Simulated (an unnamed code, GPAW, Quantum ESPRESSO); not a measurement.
# The valence band of ZrO2 as photoemission sees it, part 6 of 8

What would valence photoemission of ZrO2 look like, and what sets its shape?

What experiments report for this system:
- Band energy, valence band maximum below the Fermi level, linear extrapolation of XPS valence band edge: 1.53 eV (XPS valence band; pure t-ZrO2 powder with surface defects; linear extrapolation of XPS edge; defective, non-stoichiometric surface; Fermi level position depends on defects and charge compensation). “Insights Into the Sunlight-Driven Water Oxidation by Ce and Er-Doped ZrO2”, 2018, pmc:6113700.

unnamed code, Quantum ESPRESSO 7.5 and GPAW 26.7.0; DFT, PBE, plane-wave PAW, default files, scalar-relativistic (the session's first sound run).

So far. Step 4 (With PBEsol): At this level the gap is 3.95 eV on the path. Step 6 (The same cell in Quantum ESPRESSO): At this level the gap is 4.03 eV on the k-mesh of the self-consistent run, which can miss the band edges.

**9. Quantum ESPRESSO: bands**

Level of this step: DFT, PBE, plane waves, ultrasoft GBRV pseudopotentials, scalar-relativistic (Quantum ESPRESSO).

The bands are solved at chosen points on the fixed potential.

File bands.in:

```
&control
  calculation = 'bands'
  prefix = 'pes'
  outdir = './tmp'
  pseudo_dir = './pp'
  verbosity = 'high'
/
&system
  ibrav = 0
  nat = 6
  ntyp = 2
  ecutwfc = 40.0
  ecutrho = 200.0
  occupations = 'smearing'
  nbnd = 40
  smearing = 'fd'
  degauss = 0.00147
/
&electrons
  conv_thr = 3.6e-08
  mixing_beta = 0.5
  electron_maxstep = 120
  diago_full_acc = .true.
/
ATOMIC_SPECIES
Zr 91.2240 zr_pbe_v1.uspp.F.UPF
O 15.9990 o_pbe_v1.2.uspp.F.UPF
CELL_PARAMETERS angstrom
 3.596100000 0.000000000 0.000000000
 0.000000000 3.596100000 0.000000000
 0.000000000 0.000000000 5.177000000
ATOMIC_POSITIONS crystal
Zr 0.500000000 0.500000000 0.500000000
Zr 0.000000000 0.000000000 0.000000000
O 0.500000000 0.000000000 0.797000000
O 0.500000000 0.000000000 0.297000000
O 0.000000000 0.500000000 0.703000000
O 0.000000000 0.500000000 0.203000000
K_POINTS crystal
93
 0.00000000 0.00000000 0.00000000 1
 0.00000000 0.05000000 0.00000000 1
 0.00000000 0.10000000 0.00000000 1
 0.00000000 0.15000000 0.00000000 1
 0.00000000 0.20000000 0.00000000 1
 0.00000000 0.25000000 0.00000000 1
 ! [... 85 more points ...]
 0.50000000 0.50000000 0.45000000 1
 0.50000000 0.50000000 0.50000000 1
```

The run is started by

```console
$ OMP_NUM_THREADS=1 mpirun -n 4 pw.x -nk 4 -in bands.in > bands.out
```

Output:

```text
[banner, memory and clock lines left out]
Program PWSCF v.7.5 starts

          URL

     Atomic positions and unit cell read from directory:
     ./tmp/pes.save/

     Message from routine setup:
     using ibrav=0 with symmetry is DISCOURAGED, use correct ibrav instead

     G-vector sticks info

     bravais-lattice index     =            0
     lattice parameter (alat)  =       6.7956  a.u.
     unit-cell volume          =     451.7917 (a.u.)^3
     number of atoms/cell      =            6
     number of atomic types    =            2
     number of electrons       =        48.00
     number of Kohn-Sham states=           40
     kinetic-energy cutoff     =      40.0000  Ry
     charge density cutoff     =     200.0000  Ry
     Exchange-correlation= SLA  PW   PBE  PBE
                           (   1   4   3   4   0   0   0)

     celldm(1)=   6.795644  celldm(2)=   0.000000  celldm(3)=   0.000000
     celldm(4)=   0.000000  celldm(5)=   0.000000  celldm(6)=   0.000000

     crystal axes: (cart. coord. in units of alat)
               a(1) = (   1.000000   0.000000   0.000000 )
               a(2) = (   0.000000   1.000000   0.000000 )
               a(3) = (   0.000000   0.000000   1.439615 )

     reciprocal axes: (cart. coord. in units 2 pi/alat)
               b(1) = (  1.000000  0.000000  0.000000 )
               b(2) = (  0.000000  1.000000  0.000000 )
               b(3) = (  0.000000  0.000000  0.694630 )

     PseudoPot. # 1 for Zr read from file:
     ./pp/zr_pbe_v1.uspp.F.UPF
     Pseudo is Ultrasoft + core correction, Zval = 12.0
     Generated by new atomic code, or converted to UPF format
     Using radial grid of  887 points,  6 beta functions with:
                l(1) =   0
                l(2) =   0
                l(3) =   1
                l(4) =   1
                l(5) =   2
                l(6) =   2
     Q(r) pseudized with  6 coefficients,  rinner =    1.200   1.200   1.200
                                                       1.200   1.200

     PseudoPot. # 2 for O  read from file:
     ./pp/o_pbe_v1.2.uspp.F.UPF
     Pseudo is Ultrasoft + core correction, Zval =  6.0
     Generated by new atomic code, or converted to UPF format
     Using radial grid of  737 points,  5 beta functions with:
                l(1) =   0
                l(2) =   0
                l(3) =   1
                l(4) =   1
                l(5) =   2
     Q(r) pseudized with  8 coefficients,  rinner =    0.900   0.900   0.900
                                                       0.900   0.900

     atomic species   valence    mass     pseudopotential
     Zr               12.00    91.22400     Zr( 1.00)
     O                 6.00    15.99900     O ( 1.00)

     16 Sym. Ops., with inversion, found ( 8 have fractional translation)

                                    s                        frac. trans.

      isym =  1     identity

 cryst.   s( 1) = (     1          0          0      )
                  (     0          1          0      )
                  (     0          0          1      )

 cart.    s( 1) = (  1.0000000  0.0000000  0.0000000 )
                  (  0.0000000  1.0000000  0.0000000 )
                  (  0.0000000  0.0000000  1.0000000 )

      isym =  2     180 deg rotation - cart. axis [0,0,1]

 cryst.   s( 2) = (    -1          0          0      )
                  (     0         -1          0      )
                  (     0          0          1      )

 cart.    s( 2) = ( -1.0000000  0.0000000  0.0000000 )
                  (  0.0000000 -1.0000000  0.0000000 )
                  (  0.0000000  0.0000000  1.0000000 )

      isym =  3     180 deg rotation - cart. axis [0,1,0]

 cryst.   s( 3) = (    -1          0          0      )    f =(  0.5000000 )
                  (     0          1          0      )       (  0.5000000 )
                  (     0          0         -1      )       (  0.5000000 )

 cart.    s( 3) = ( -1.0000000  0.0000000  0.0000000 )    f =(  0.5000000 )
                  (  0.0000000  1.0000000  0.0000000 )       (  0.5000000 )
                  (  0.0000000  0.0000000 -1.0000000 )       (  0.7198076 )

      isym =  4     180 deg rotation - cart. axis [1,0,0]

 cryst.   s( 4) = (     1          0          0      )    f =(  0.5000000 )
                  (     0         -1          0      )       (  0.5000000 )
                  (     0          0         -1      )       (  0.5000000 )

 cart.    s( 4) = (  1.0000000  0.0000000  0.0000000 )    f =(  0.5000000 )
                  (  0.0000000 -1.0000000  0.0000000 )       (  0.5000000 )
                  (  0.0000000  0.0000000 -1.0000000 )       (  0.7198076 )

      isym =  5     180 deg rotation - cart. axis [1,1,0]

 cryst.   s( 5) = (     0          1          0      )
                  (     1          0          0      )
                  (     0          0         -1      )

 cart.    s( 5) = (  0.0000000  1.0000000  0.0000000 )
                  (  1.0000000  0.0000000  0.0000000 )
                  (  0.0000000  0.0000000 -1.0000000 )

      isym =  6     180 deg rotation - cart. axis [1,-1,0]

 cryst.   s( 6) = (     0         -1          0      )
                  (    -1          0          0      )
                  (     0          0         -1      )

 cart.    s( 6) = (  0.0000000 -1.0000000  0.0000000 )
                  ( -1.0000000  0.0000000  0.0000000 )
                  (  0.0000000  0.0000000 -1.0000000 )

      isym =  7      90 deg rotation - cart. axis [0,0,-1]

 cryst.   s( 7) = (     0         -1          0      )    f =(  0.5000000 )
                  (     1          0          0      )       (  0.5000000 )
                  (     0          0          1      )       (  0.5000000 )

 cart.    s( 7) = (  0.0000000  1.0000000  0.0000000 )    f =(  0.5000000 )
                  ( -1.0000000  0.0000000  0.0000000 )       (  0.5000000 )
                  (  0.0000000  0.0000000  1.0000000 )       (  0.7198076 )

      isym =  8      90 deg rotation - cart. axis [0,0,1]

 cryst.   s( 8) = (     0          1          0      )    f =(  0.5000000 )
                  (    -1          0          0      )       (  0.5000000 )
                  (     0          0          1      )       (  0.5000000 )

 cart.    s( 8) = (  0.0000000 -1.0000000  0.0000000 )    f =(  0.5000000 )
                  (  1.0000000  0.0000000  0.0000000 )       (  0.5000000 )
                  (  0.0000000  0.0000000  1.0000000 )       (  0.7198076 )

      isym =  9     inversion

 cryst.   s( 9) = (    -1          0          0      )    f =(  0.5000000 )
[...]
cart.    s( 9) = ( -1.0000000  0.0000000  0.0000000 )    f =(  0.5000000 )
[...]
k(    5) = (   0.0000000   0.2000000   0.0000000), wk =   0.0215054
        k(    6) = (   0.0000000   0.2500000   0.0000000), wk =   0.0215054
        k(    7) = (   0.0000000   0.3000000   0.0000000), wk =   0.0215054
        k(    8) = (   0.0000000   0.3500000   0.0000000), wk =   0.0215054
        k(    9) = (   0.0000000   0.4000000   0.0000000), wk =   0.0215054
        k(   10) = (   0.0000000   0.4500000   0.0000000), wk =   0.0215054
        k(   11) = (   0.0000000   0.5000000   0.0000000), wk =   0.0215054
        k(   12) = (   0.0500000   0.5000000   0.0000000), wk =   0.0215054
        k(   13) = (   0.1000000   0.5000000   0.0000000), wk =   0.0215054
        k(   14) = (   0.1500000   0.5000000   0.0000000), wk =   0.0215054
        k(   15) = (   0.2000000   0.5000000   0.0000000), wk =   0.0215054
        k(   16) = (   0.2500000   0.5000000   0.0000000), wk =   0.0215054
[...]
cryst. coord.
[...]
k(   86) = (   0.5000000   0.5000000   0.1500000), wk =   0.0215054
        k(   87) = (   0.5000000   0.5000000   0.2000000), wk =   0.0215054
        k(   88) = (   0.5000000   0.5000000   0.2500000), wk =   0.0215054
        k(   89) = (   0.5000000   0.5000000   0.3000000), wk =   0.0215054
        k(   90) = (   0.5000000   0.5000000   0.3500000), wk =   0.0215054
        k(   91) = (   0.5000000   0.5000000   0.4000000), wk =   0.0215054
        k(   92) = (   0.5000000   0.5000000   0.4500000), wk =   0.0215054
        k(   93) = (   0.5000000   0.5000000   0.5000000), wk =   0.0215054

     Dense  grid:    21641 G-vectors     FFT dimensions: (  32,  32,  48)

     Smooth grid:    15455 G-vectors     FFT dimensions: (  30,  30,  40)

     Check: negative core charge=   -0.000004

     The potential is recalculated from file :
     ./tmp/pes.save/charge-density

     negative rho (up, down):  1.342E-01 0.000E+00
     Starting wfcs are   42 randomized atomic wfcs

     Band Structure Calculation
     Davidson diagonalization with overlap

     Computing kpt #:     1  of    24 on this pool

     Computing kpt #:     2  of    24 on this pool

     Computing kpt #:     3  of    24 on this pool

     Computing kpt #:     4  of    24 on this pool

     Computing kpt #:     5  of    24 on this pool

     Computing kpt #:     6  of    24 on this pool

     Computing kpt #:     7  of    24 on this pool

     Computing kpt #:     8  of    24 on this pool

     Computing kpt #:     9  of    24 on this pool

     Computing kpt #:    10  of    24 on this pool

     Computing kpt #:    11  of    24 on this pool

     Computing kpt #:    12  of    24 on this pool

     Computing kpt #:    13  of    24 on this pool

     Computing kpt #:    14  of    24 on this pool

     Computing kpt #:    15  of    24 on this pool

     Computing kpt #:    16  of    24 on this pool

     Computing kpt #:    17  of    24 on this pool

     Computing kpt #:    18  of    24 on this pool

     Computing kpt #:    19  of    24 on this pool

     Computing kpt #:    20  of    24 on this pool

     Computing kpt #:    21  of    24 on this pool

     Computing kpt #:    22  of    24 on this pool

     Computing kpt #:    23  of    24 on this pool

     Computing kpt #:    24  of    24 on this pool

     ethr =  7.50E-11,  avg # of iterations = 30.8

     End of band structure calculation

          k = 0.0000 0.0000 0.0000 (  1907 PWs)   bands (ev):

   -36.0217 -35.9657 -14.5902 -14.0424 -14.0424 -13.9178 -13.8860 -13.8860
    -6.1518  -4.9080  -4.2265  -3.9135   6.4066   6.7381   6.8793   6.8793
     8.9485   8.9485  10.1391  10.1391  10.8724  11.2976  11.2976  11.3000
    15.4360  15.9580  16.5445  16.6890  18.0492  18.3974  19.4294  19.4294
    21.1373  21.1373  21.4709  25.1780  25.2334  26.2558  26.8217  26.8217

          k = 0.0000 0.0500 0.0000 (  1913 PWs)   bands (ev):

   -36.0209 -35.9657 -14.5845 -14.0540 -14.0410 -13.9186 -13.8990 -13.8865
    -6.1270  -4.8968  -4.2318  -3.9247   6.3847   6.7500   6.8959   6.9684
     8.9154   8.9478  10.1150  10.1344  10.8619  11.2457  11.2849  11.3066
    15.4837  15.9787  16.5333  16.6916  18.0604  18.4597  19.3763  19.4344
    21.0791  21.1258  21.4405  25.1000  25.2721  26.2629  26.7955  26.8528

          k = 0.0000 0.1000 0.0000 (  1917 PWs)   bands (ev):

   -36.0187 -35.9655 -14.5678 -14.0866 -14.0369 -13.9366 -13.9223 -13.8881
    -6.0547  -4.8652  -4.2470  -3.9569   6.3648   6.7843   6.9455   7.1860
     8.8233   8.9464  10.0440  10.1148  10.8284  11.1006  11.2579  11.3243
    15.6155  16.0315  16.4981  16.6996  18.0972  18.6327  19.2353  19.4495
    20.9129  21.0910  21.3542  24.8838  25.3642  26.2947  26.7477  26.9530

          k = 0.0000 0.1500 0.0000 (  1905 PWs)   bands (ev):

   -36.0152 -35.9653 -14.5407 -14.1351 -14.0302 -13.9942 -13.9307 -13.8907
[...]
k = 0.0000 0.2000 0.0000 (  1910 PWs)   bands (ev):

[...]
k = 0.0000 0.2500 0.0000 (  1922 PWs)   bands (ev):

[...]
k = 0.0000 0.3000 0.0000 (  1926 PWs)   bands (ev):

[...]
k = 0.0000 0.3500 0.0000 (  1930 PWs)   bands (ev):

[...]
k = 0.0000 0.4000 0.0000 (  1930 PWs)   bands (ev):

[...]
k = 0.0000 0.4500 0.0000 (  1928 PWs)   bands (ev):

[...]
k = 0.0000 0.5000 0.0000 (  1942 PWs)   bands (ev):

[...]
k = 0.0500 0.5000 0.0000 (  1938 PWs)   bands (ev):

[...]
k = 0.1000 0.5000 0.0000 (  1936 PWs)   bands (ev):

[...]
k = 0.1500 0.5000 0.0000 (  1920 PWs)   bands (ev):

[...]
k = 0.2000 0.5000 0.0000 (  1932 PWs)   bands (ev):

[...]
k = 0.2500 0.5000 0.0000 (  1924 PWs)   bands (ev):

[...]
k = 0.4000 0.5000 0.3473 (  1936 PWs)   bands (ev):

[...]
k = 0.4500 0.5000 0.3473 (  1932 PWs)   bands (ev):

[...]
k = 0.5000 0.5000 0.3473 (  1920 PWs)   bands (ev):

[...]
k = 0.4500 0.4500 0.3473 (  1938 PWs)   bands (ev):

[...]
k = 0.4000 0.4000 0.3473 (  1940 PWs)   bands (ev):

[...]
k = 0.3500 0.3500 0.3473 (  1938 PWs)   bands (ev):

[...]
k = 0.3000 0.3000 0.3473 (  1938 PWs)   bands (ev):

[...]
8.9071   8.9071   9.1955   9.1955  10.4742  10.4742  10.8735  10.8735
    16.2032  16.2032  16.8021  16.8021  18.3745  18.3745  18.8525  18.8525
    20.0827  20.0827  22.6667  22.6667  26.3370  26.3370  27.6560  27.6560

          k = 0.2500 0.2500 0.3473 (  1944 PWs)   bands (ev):

   -35.9768 -35.9768 -14.3785 -14.3785 -14.1883 -14.1883 -13.9722 -13.9722
    -4.8238  -4.8238  -4.3944  -4.3944   7.3266   7.3266   7.9386   7.9386
     9.0276   9.0276   9.2648   9.2648  10.0924  10.0924  10.9792  10.9792
    16.1533  16.1533  16.7557  16.7557  18.5150  18.5150  19.0968  19.0968
    20.2448  20.2448  22.3087  22.3087  26.1008  26.1008  27.6155  27.6155

[... further rows ...]
```

Hardware: 4 MPI ranks of Intel Xeon Platinum 8488C (Sapphire Rapids), shared host.

Numbers from this step:

```yaml
gap_on_the_path: 4.020 eV
least_direct_gap_on_the_path: 4.136 eV
valence_top_on_path: 0.0073 eV
```

Electronic bands along the path, in eV, zero at the valence-band maximum; v1 is the highest filled band, c1 the lowest empty one:

```tsv
point	v4	v3	v2	v1	c1	c2	c3	c4
Γ	-0.54	-0.11	-0.11	-0.11	4.03	4.55	5.14	5.28
halfway	-1.04	-0.71	-0.21	-0.02	4.72	4.82	4.83	5.34
X	-1.44	-1.44	-0.11	-0.11	4.45	4.45	5.39	5.39
halfway	-0.71	-0.71	-0.31	-0.31	4.90	4.90	5.20	5.20
M	-0.85	-0.85	-0.29	-0.29	5.13	5.13	5.34	5.34
halfway	-0.96	-0.23	-0.20	-0.01	4.83	5.09	5.15	5.20
Γ	-0.54	-0.11	-0.11	-0.11	4.03	4.55	5.14	5.28
halfway	-0.81	-0.81	-0.07	-0.07	4.18	4.78	5.06	5.21
Z	-0.49	-0.49	-0.02	-0.02	4.59	4.59	5.17	5.17
halfway	-1.24	-0.85	-0.74	-0.42	4.56	4.82	5.02	5.21
R	-1.28	-1.28	-0.90	-0.90	4.57	4.57	4.83	4.83
halfway	-0.98	-0.98	-0.74	-0.74	4.93	4.93	5.17	5.17
A	-1.38	-1.38	-0.03	-0.03	5.18	5.18	5.59	5.59
halfway	-1.32	-1.32	-0.43	-0.43	4.74	4.74	5.35	5.35
Z	-0.49	-0.49	-0.02	-0.02	4.59	4.59	5.17	5.17
jump to X	-1.44	-1.44	-0.11	-0.11	4.45	4.45	5.39	5.39
halfway	-1.63	-1.63	-0.47	-0.47	4.51	4.51	5.11	5.11
R	-1.28	-1.28	-0.90	-0.90	4.57	4.57	4.83	4.83
jump to M	-0.85	-0.85	-0.29	-0.29	5.13	5.13	5.34	5.34
halfway	-1.15	-1.15	-0.12	-0.12	5.16	5.16	5.47	5.47
A	-1.38	-1.38	-0.03	-0.03	5.18	5.18	5.59	5.59
```

The path shows an indirect gap of 4.02 eV (valence top between M and Γ, conduction bottom at Γ). The least direct gap is 4.14 eV.

[end of part 6 of 8]

[Logs are printed without paths, hosts, clocks, repeated set-up lines and the standing remarks that a program may print on its own settings, such as how far it seeks lower states.]

[Hosts, paths, dates, database ids (printed as entryN), source tags and the programs' standing remarks are cut or masked in the printed files.]

[Maps of the electrostatic potential energy from the unnamed code leave out the sawtooth potential of an applied field or a dipole correction, so their vacuum need not be flat; work functions include it.]

[Peak lists hold at most the 14 tallest peaks of each spectrum; further lines can be left out.]
